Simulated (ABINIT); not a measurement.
## Excitons of InS (Pnnm): kernels and approximations

How far does the k mesh set the exciton binding of InS (Pnnm)?

Main program and level: ABINIT 10.8.3; LDA and many-body steps on it, plane waves.

This is a report of a sequence of runs, with most program output left out.

The database entry behind the starting cell differs from later determinations by our own check (old, unrefined inner coordinates), so it need not match the best structure at ambient conditions.

## 1. The starting structure

It takes space group Pnnm (No. 58, orthorhombic). Conventional cell: a = 4.443 Å, b = 10.642 Å, c = 3.940 Å, α = 90.00°, β = 90.00°, γ = 90.00°. Nearest to In lie 3 S at 2.56 to 2.58 Å and 1 In at 2.80 Å. Nearest to S lie 3 In at 2.56 to 2.58 Å. Farther neighbours and most contacts between anions are not listed.

The cell and positions come from the Crystallography Open Database and are kept as given unless a step says otherwise.

## 2. Empty states on the mesh, 4×1×4 mesh, 166 bands

This step: ABINIT 10.8.3; DFT, LDA, plane waves, norm-conserving pseudopotentials.

The sums over transitions need many empty states on a uniform mesh; this step solves for them.

run.abi

```
acell 3*1.0 Angstrom
rprim 
  4.443000000000 0.000000000000 0.000000000000
  0.000000000000 10.642000000000 0.000000000000
  0.000000000000 0.000000000000 3.940000000000
ntypat 2
znucl 49 16
natom 8
typat 1 1 1 1 2 2 2 2
xred 
  0.125000000000 0.121000000000 0.000000000000
  0.875000000000 0.879000000000 0.000000000000
  0.625000000000 0.379000000000 0.500000000000
  0.375000000000 0.621000000000 0.500000000000
  0.995000000000 0.355000000000 0.000000000000
  0.005000000000 0.645000000000 0.000000000000
  0.495000000000 0.145000000000 0.500000000000
  0.505000000000 0.855000000000 0.500000000000
pp_dirpath "pseudos"
pseudos "In.upf, S.upf"
ecut 33
ngkpt 4 1 4
nshiftk 1
shiftk 0 0 0
kptopt 1
chksymbreak 0
iscf -2
irdden 1
istwfk *1
nband 166
nbdbuf 14
tolwfr 1e-09
nstep 60
prtvol 0
indata_prefix "in"
outdata_prefix "out"
tmpdata_prefix "tmp"
```

Command:

```console
> OMP_NUM_THREADS=1 mpirun -n 4 abinit run.abi > log
```

Elapsed: 3.6 min, on 4 MPI ranks of Arm Neoverse V1, shared host; peak memory 0.67 GiB; 15 min of CPU time.

This step gave:

| Property | Result |
| --- | --- |
| gap | 1.442 eV |
| k of the valence top | 0.5, 0, 0 |
| k of the conduction bottom | 0, 0, 0 |
| least direct gap | 2.052 eV |
| k points computed | 9 |
| lowest point of the top converged band, above the valence top | 30.88 eV |

On this mesh the gap is 1.442 eV.

The density comes from a self-consistent run that is not shown.

## 3. Screening, 4×1×4 mesh, 152 bands, screening to 95.2 eV

The RPA dielectric matrix is built and inverted for each q.

This step: RPA screening on LDA, plane waves, norm-conserving pseudopotentials.

run.abi, as its differences from that of step 2:

```diff
@@ -26,10 +26,11 @@
 chksymbreak 0
-iscf -2
-irdden 1
 istwfk *1
-nband 166
-nbdbuf 14
-tolwfr 1e-09
-nstep 60
-prtvol 0
+occopt 1
+irdwfk 1
+optdriver 3
+nband 152
+ecuteps 3.5
+inclvkb 2
+awtr 1
+symchi 1
 indata_prefix "in"
```

Elapsed: 5.5 min, on 4 MPI ranks; peak memory 5.6 GiB.

This step gave:

| Property | Result |
| --- | --- |
| ε∞ with local fields, on this mesh, along the program's q direction | 8.450 |
| the same without local fields | 9.534 |
| plasma frequency | 28.27 eV |
| plane waves in the screening matrix | 397 |

Local fields lower ε∞ by 11 %. On a Γ-centred mesh this coarse the value itself is usually too large, while a short band sum pulls it down.

## 4. Self-energy, 4×1×4 mesh, 152 bands, screening to 95.2 eV

The self-energy is evaluated for the states that the input lists, and the levels follow from it, in one-shot runs by the linearised quasiparticle equation.

This step: G0W0 on LDA, plane waves, norm-conserving pseudopotentials.

run.abi, as its differences from that of step 3:

```diff
@@ -29,8 +29,17 @@
 irdwfk 1
-optdriver 3
+optdriver 4
 nband 152
+gwcalctyp 0
+ecutsigx 33
+symsigma 1
+nkptgw 2
+kptgw 
+  0.5000000000 0.0000000000 0.0000000000
+  0.0000000000 0.0000000000 0.0000000000
+bdgw 
+  53 56
+  53 56
 ecuteps 3.5
-inclvkb 2
-awtr 1
-symchi 1
+irdscr 1
+ppmodel 1
 indata_prefix "in"
```

Wall time 30 s (4 MPI ranks); peak memory 3.1 GiB; 2 min of CPU time.

This step gave:

```yaml
g0w0_gap_on_the_points_computed: 2.275 eV
starting_gap_on_the_mesh: 1.442 eV
k_of_the_valence_top: 0.5, 0, 0
k_of_the_conduction_bottom: 0, 0, 0
least_direct_g0w0_gap_on_the_computed_points: 2.828 eV
```

The gap on the mesh goes from 1.44 eV to 2.27 eV, a correction of +0.83 eV.

The gap opens by 0.833 eV; the next steps shift the empty bands rigidly by 0.833 eV. The least direct G0W0 gap is 2.828 eV, so this shift leaves the direct transitions +0.06 eV off.

## 5. Excitons

Light makes an electron and a hole together. The Bethe-Salpeter equation adds their screened attraction and their exchange, in a window of bands around the gap.

This step: Bethe-Salpeter equation on LDA with a scissors shift, plane waves, norm-conserving pseudopotentials.

run.abi, as its differences from that of step 4:

```diff
@@ -29,17 +29,17 @@
 irdwfk 1
-optdriver 4
-nband 152
-gwcalctyp 0
-ecutsigx 33
-symsigma 1
-nkptgw 2
-kptgw 
-  0.5000000000 0.0000000000 0.0000000000
-  0.0000000000 0.0000000000 0.0000000000
-bdgw 
-  53 56
-  53 56
+optdriver 99
+bs_calctype 1
+mbpt_sciss 0.833 eV
+bs_loband 42
+nband 66
+bs_exchange_term 1
+bs_coulomb_term 11
+bs_coupling 0
+bs_algorithm 1
+bs_freq_mesh 0 9 0.05 eV
+zcut 0.15 eV
 ecuteps 3.5
+ecutwfn 16.5
+inclvkb 2
 irdscr 1
-ppmodel 1
 indata_prefix "in"
```

Elapsed: 4.7 min, on 4 MPI ranks; peak memory 1.1 GiB; 19 min of CPU time.

This step gave:

```yaml
direct_gap_of_the_transition_levels: 2.885 eV
transitions_in_the_window: 2496
first_strong_exciton_over_a_fiftieth_of_the_strongest_listed: 2.605 eV
lowest_state: 2.605 eV
binding_of_the_lowest_state_below_the_direct_gap: 0.2795 eV
coulomb_term_of_one_mesh_cell: 0.3363 eV
```

The binding is 0.83 times the screened Coulomb term of one mesh cell (0.34 eV), so it is not shown settled.

The lowest state lies at 2.605 eV, 0.279 eV under the direct gap.

Lines within 3 meV are set at the lowest of them, and the highest group, which the list may cut short, is left out. Lines of the exciton spectrum (strongest = 100):

```tsv
position (eV)	lines merged	oscillator strength, relative
2.605	1	19
2.619	1	0.1
2.630	1	41
2.659	1	0.0
2.684	1	29
2.842	1	0.0
2.878	2	100
3.020	1	31
3.092	1	0.0
3.098	1	31
3.103	1	0.3
3.110	1	10
3.262	1	0.0
3.293	1	2.8
```

The ε₂ has structure finer than the step of the table below, so its rows give means over 0.5 eV, whole bins alone (the curve runs from 0 to 9 eV). Peaks (eV: height): BSE 4.15: 15.8, 4.80: 13.0; no electron-hole interaction 4.45: 14.3, 5.15: 12.6, 6.50: 10.9; Kohn-Sham, no shift 3.65: 14.4, 4.35: 12.5, 5.70: 10.9.

Mean over the three Cartesian directions of q; broadening 0.15 eV; transition window only. Limits: finite bands, cutoff and mesh; no spin-orbit coupling; coarse k mesh; exciton not shown settled in the k mesh. ε₂ against photon energy; means over each step:

```tsv
photon energy (eV)	BSE	no electron-hole interaction	Kohn-Sham, no shift
0.5	0.0566	0.0404	0.0811
1.0	0.128	0.0887	0.197
1.5	0.243	0.159	0.476
2.0	0.522	0.290	2.17
2.5	2.28	0.775	3.76
3.0	4.82	3.01	7.71
3.5	9.53	4.44	12.3
4.0	14.4	9.57	9.77
4.5	10.8	12.1	11.6
5.0	11.0	10.4	9.02
5.5	7.23	11.0	9.86
6.0	7.50	8.60	9.06
6.5	6.77	10.3	8.04
7.0	6.23	8.37	5.37
7.5	4.41	7.33	3.20
8.0	3.11	4.71	2.01
8.5	2.19	2.55	1.45
```

## 6. Triplet (no exchange term)

run.abi, as its differences from that of step 5:

```diff
@@ -32,5 +32,5 @@
 mbpt_sciss 0.833 eV
-bs_loband 42
-nband 66
-bs_exchange_term 1
+bs_loband 45
+nband 62
+bs_exchange_term 0
 bs_coulomb_term 11
@@ -38,3 +38,3 @@
 bs_algorithm 1
-bs_freq_mesh 0 9 0.05 eV
+bs_freq_mesh 0 7 0.05 eV
 zcut 0.15 eV
```

It took 81 s on 4 MPI ranks; peak memory 0.92 GiB; 5.4 min of CPU time.

The lowest triplet lies at 2.550 eV; without spin-orbit coupling triplets are dark, so no spectrum is read.

## 7. Beyond Tamm-Dancoff

run.abi, as its differences from that of step 6:

```diff
@@ -32,7 +32,7 @@
 mbpt_sciss 0.833 eV
-bs_loband 45
+bs_loband 46
 nband 62
-bs_exchange_term 0
+bs_exchange_term 1
 bs_coulomb_term 11
-bs_coupling 0
+bs_coupling 1
 bs_algorithm 1
```

The job ended after 2.7 min (4 MPI ranks; peak memory 1 GiB; 11 min of CPU time).

Numbers from this step:

```yaml
direct_gap_of_the_transition_levels: 2.885 eV
transitions_in_the_window: 1152
lowest_state: 2.61 eV
binding_of_the_lowest_state_below_the_direct_gap: 0.2748 eV
coulomb_term_of_one_mesh_cell: 0.3363 eV
```

The binding is 0.82 times the screened Coulomb term of one mesh cell (0.34 eV), so it is not shown settled.

The lowest state lies at 2.610 eV, 0.275 eV under the direct gap.

## 8. Model screening

run.abi, as its differences from that of step 7:

```diff
@@ -32,9 +32,9 @@
 mbpt_sciss 0.833 eV
-bs_loband 46
-nband 62
+bs_loband 42
+nband 66
 bs_exchange_term 1
-bs_coulomb_term 11
-bs_coupling 1
-bs_algorithm 1
-bs_freq_mesh 0 7 0.05 eV
+bs_coulomb_term 21
+bs_coupling 0
+bs_algorithm 2
+bs_freq_mesh 0 9 0.05 eV
 zcut 0.15 eV
@@ -43,3 +43,6 @@
 inclvkb 2
-irdscr 1
+mdf_epsinf 8.45
+irdden 1
+bs_haydock_niter 300
+bs_haydock_tol -0.02 0
 indata_prefix "in"
```

Wall time 3.7 min (4 MPI ranks); peak memory 0.95 GiB.

Numbers from this step:

* direct gap of the transition levels: 2.885 eV
* transitions in the window: 2496
* Coulomb term of one mesh cell: 0.3363 eV

## 9. Empty states on the mesh, 4×2×4 mesh, 76 bands

This step: DFT, LDA, plane waves, norm-conserving pseudopotentials.

run.abi, as its differences from that of step 8:

```diff
@@ -21,28 +21,15 @@
 ecut 33
-ngkpt 4 1 4
+ngkpt 4 2 4
 nshiftk 1
-shiftk 0 0 0
-kptopt 1
+shiftk 0.11 0.21 0.31
+kptopt 3
 chksymbreak 0
+iscf -2
+irdden 1
 istwfk *1
-occopt 1
-irdwfk 1
-optdriver 99
-bs_calctype 1
-mbpt_sciss 0.833 eV
-bs_loband 42
-nband 66
-bs_exchange_term 1
-bs_coulomb_term 21
-bs_coupling 0
-bs_algorithm 2
-bs_freq_mesh 0 9 0.05 eV
-zcut 0.15 eV
-ecuteps 3.5
-ecutwfn 16.5
-inclvkb 2
-mdf_epsinf 8.45
-irdden 1
-bs_haydock_niter 300
-bs_haydock_tol -0.02 0
+nband 76
+nbdbuf 6
+tolwfr 1e-09
+nstep 60
+prtvol 0
 indata_prefix "in"
```

It took 3.1 min on 4 MPI ranks; peak memory 0.77 GiB; 12 min of CPU time.

This step gave:

```
gap                                                           : 0.9374 eV
k of the valence top                                          : -0.4725, -0.395, 0.0775
k of the conduction bottom                                    : 0.0275, -0.395, 0.0775
least direct gap                                              : 1.516 eV
k points computed                                             : 32
lowest point of the top converged band, above the valence top : 7.791 eV
```

On this mesh the gap is 0.937 eV.

## 10. Denser, shifted k mesh (4×2×4)

This step: Bethe-Salpeter equation on LDA with a scissors shift, plane waves, norm-conserving pseudopotentials.

run.abi, as its differences from that of step 9:

```diff
@@ -26,10 +26,23 @@
 chksymbreak 0
-iscf -2
+istwfk *1
+occopt 1
+irdwfk 1
+optdriver 99
+bs_calctype 1
+mbpt_sciss 0.833 eV
+bs_loband 42
+nband 66
+bs_exchange_term 1
+bs_coulomb_term 21
+bs_coupling 0
+bs_algorithm 2
+bs_freq_mesh 0 8 0.05 eV
+zcut 0.15 eV
+ecuteps 3
+ecutwfn 16.5
+inclvkb 2
+mdf_epsinf 8.45
 irdden 1
-istwfk *1
-nband 76
-nbdbuf 6
-tolwfr 1e-09
-nstep 60
-prtvol 0
+bs_haydock_niter 300
+bs_haydock_tol -0.02 0
 indata_prefix "in"
```

Wall time 13 min (4 MPI ranks); peak memory 2.6 GiB; 53 min of CPU time.

Numbers from this step:

```
direct gap of the transition levels : 2.349 eV
transitions in the window           : 4992
Coulomb term of one mesh cell       : 0.2669 eV
```

## 11. Empty states on the mesh, 4×2×6 mesh, 76 bands

This step: DFT, LDA, plane waves, norm-conserving pseudopotentials.

run.abi, as its differences from that of step 10:

```diff
@@ -21,3 +21,3 @@
 ecut 33
-ngkpt 4 2 4
+ngkpt 4 2 6
 nshiftk 1
@@ -26,23 +26,10 @@
 chksymbreak 0
+iscf -2
+irdden 1
 istwfk *1
-occopt 1
-irdwfk 1
-optdriver 99
-bs_calctype 1
-mbpt_sciss 0.833 eV
-bs_loband 42
-nband 66
-bs_exchange_term 1
-bs_coulomb_term 21
-bs_coupling 0
-bs_algorithm 2
-bs_freq_mesh 0 8 0.05 eV
-zcut 0.15 eV
-ecuteps 3
-ecutwfn 16.5
-inclvkb 2
-mdf_epsinf 8.45
-irdden 1
-bs_haydock_niter 300
-bs_haydock_tol -0.02 0
+nband 76
+nbdbuf 6
+tolwfr 1e-09
+nstep 60
+prtvol 0
 indata_prefix "in"
```

Run time: 4.7 min. Hardware: 4 MPI ranks; peak memory 0.98 GiB; 19 min of CPU time.

Numbers from this step:

```
gap                                                           : 0.8504 eV
k of the valence top                                          : -0.4725, -0.395, 0.0517
k of the conduction bottom                                    : 0.0275, -0.395, 0.0517
least direct gap                                              : 1.487 eV
k points computed                                             : 48
lowest point of the top converged band, above the valence top : 7.681 eV
```

On this mesh the gap is 0.850 eV.

## 12. Denser, shifted k mesh (4×2×6)

This step: Bethe-Salpeter equation on LDA with a scissors shift, plane waves, norm-conserving pseudopotentials.

run.abi, as its differences from that of step 11:

```diff
@@ -26,10 +26,23 @@
 chksymbreak 0
-iscf -2
+istwfk *1
+occopt 1
+irdwfk 1
+optdriver 99
+bs_calctype 1
+mbpt_sciss 0.833 eV
+bs_loband 43
+nband 66
+bs_exchange_term 1
+bs_coulomb_term 21
+bs_coupling 0
+bs_algorithm 2
+bs_freq_mesh 0 8 0.05 eV
+zcut 0.15 eV
+ecuteps 3
+ecutwfn 16.5
+inclvkb 2
+mdf_epsinf 8.45
 irdden 1
-istwfk *1
-nband 76
-nbdbuf 6
-tolwfr 1e-09
-nstep 60
-prtvol 0
+bs_haydock_niter 300
+bs_haydock_tol -0.02 0
 indata_prefix "in"
```

Run time: 24 min. Hardware: 4 MPI ranks; peak memory 3.8 GiB.

This step gave:

- direct gap of the transition levels: 2.320 eV
- transitions in the window: 6912
- Coulomb term of one mesh cell: 0.2332 eV

## 13. Window without empty bands

run.abi, as its differences from that of step 12:

```diff
@@ -21,6 +21,6 @@
 ecut 33
-ngkpt 4 2 6
+ngkpt 4 1 4
 nshiftk 1
-shiftk 0.11 0.21 0.31
-kptopt 3
+shiftk 0 0 0
+kptopt 1
 chksymbreak 0
@@ -32,17 +32,14 @@
 mbpt_sciss 0.833 eV
-bs_loband 43
-nband 66
+bs_loband 47
+nband 54
 bs_exchange_term 1
-bs_coulomb_term 21
+bs_coulomb_term 11
 bs_coupling 0
-bs_algorithm 2
-bs_freq_mesh 0 8 0.05 eV
+bs_algorithm 1
+bs_freq_mesh 0 6 0.05 eV
 zcut 0.15 eV
-ecuteps 3
+ecuteps 3.5
 ecutwfn 16.5
 inclvkb 2
-mdf_epsinf 8.45
-irdden 1
-bs_haydock_niter 300
-bs_haydock_tol -0.02 0
+irdscr 1
 indata_prefix "in"
```

Run time: 2.5 s. Hardware: 4 MPI ranks; peak memory 0.06 GiB.

The run stopped with an error after 2.5 s.

The program's words: BSp%nbnds cannot be smaller than homo while BSp%nbnds = 54 and Dtset%nelect =   108.00

The fault put into this input: window without empty bands.

## 14. The runs together

Times are wall times on 4 MPI ranks of Arm Neoverse V1, shared host, good to a factor of about two.

```tsv
run	mesh	transitions	broadening (eV)	direct gap (eV)	lowest state (eV)	binding (eV)	mesh cell's term (eV)	tallest peak (eV)	height	time
excitons	4×1×4	2496	0.15	2.885	2.605	0.279	0.336	4.15	15.8	4.7 min
triplet (no exchange term)	4×1×4	1280	0.15	2.885	2.550	0.334	0.336	-	-	81 s
beyond Tamm-Dancoff	4×1×4	1152	0.15	2.885	2.610	0.275	0.336	4.15	14.9	2.7 min
model screening	4×1×4	2496	0.15	2.885	-	-	0.336	4.15	15.8	3.7 min
denser, shifted k mesh (4×2×4)	4×2×4	4992	0.15	2.349	-	-	0.267	2.95	16.7	13 min
denser, shifted k mesh (4×2×6)	4×2×6	6912	0.15	2.320	-	-	0.233	3.00	17.3	24 min
```

## 15. Results

| Item | Value |
| --- | --- |
| excitons | lowest state 2.605 eV (not settled in the k mesh) |
| triplet (no exchange term) | lowest state 2.550 eV (not settled in the k mesh) |
| beyond Tamm-Dancoff | lowest state 2.610 eV (not settled in the k mesh) |
| model screening | tallest peak 4.2 eV |
| denser, shifted k mesh (4×2×4) | tallest peak 3.0 eV |
| denser, shifted k mesh (4×2×6) | tallest peak 3.0 eV |

What this shows: On the 4×1×4 mesh the lowest exciton lies at 2.605 eV, 0.279 eV below the direct gap; one cell of the mesh carries a screened Coulomb term of 0.34 eV by a cubic estimate, rough for this lattice, so this binding is not shown settled. Triplet (no exchange term), against «excitons (4×1×4)»: the lowest state moves by −0.055 eV (keys changed: bs_loband, nband, bs_exchange_term and bs_freq_mesh). Triplets are dark. Beyond Tamm-Dancoff, against «excitons (4×1×4)»: the lowest state stays within 0.01 eV (keys changed: bs_loband, nband, bs_coupling and bs_freq_mesh). Model screening, against «excitons (4×1×4)»: the tallest peak stays (keys changed: bs_coulomb_term, bs_algorithm, irdscr, mdf_epsinf, irdden, bs_haydock_niter and bs_haydock_tol). Denser, shifted k mesh (4×2×4), against «model screening (4×1×4)»: the tallest peak goes from 4.15 eV to 2.95 eV (keys changed: ngkpt, shiftk, kptopt, bs_freq_mesh and ecuteps). Denser, shifted k mesh (4×2×6), against «denser, shifted k mesh (4×2×4)»: the tallest peak goes from 2.95 eV to 3.00 eV (keys changed: ngkpt, bs_loband and the band window). For «beyond Tamm-Dancoff» the program prints the energy to 0.01 eV alone, so further digits and smaller shifts mean nothing. A rigid shift treats all transitions alike. In the G0W0 table the openings from the upper filled bands to the empty bands at the same k run from +0.78 to +1.08 eV (median +0.81), where the shift is +0.83 eV, so peaks stand off by such differences. Lines within a few meV of each other can be one level split by numerical noise, or distinct levels. Screening is static and electronic alone, and only transitions inside the band window count. The 4×1×4 mesh is coarse for this cell, which bears on the long-range parts of exchange and screening. The many-body steps are scalar-relativistic: spin-orbit coupling is not in them.

[Paths, hosts, dates, memory and timing lines, banners, echoed tables and standing remarks are left out of the program output.]

[Logs are printed without paths, hosts, clocks, repeated set-up lines and the standing remarks that a program may print on its own settings, such as how far it seeks lower states.]

[Runs of the session that timed out or met a known fault of the program may be left out.]

[Hosts, paths, dates, database ids (printed as entryN), source tags and the programs' standing remarks are cut or masked in the printed files.]

[G0W0 gaps are taken among the corrected bands and points alone; a level outside them can change the order at an edge.]

[Where the unnamed code stands beside ABINIT at settings called matched, ABINIT's density can come from a denser mesh and the files from another edition; pairs whose starting gaps differed by over 0.03 eV were left out, so agreement reads better than it is.]
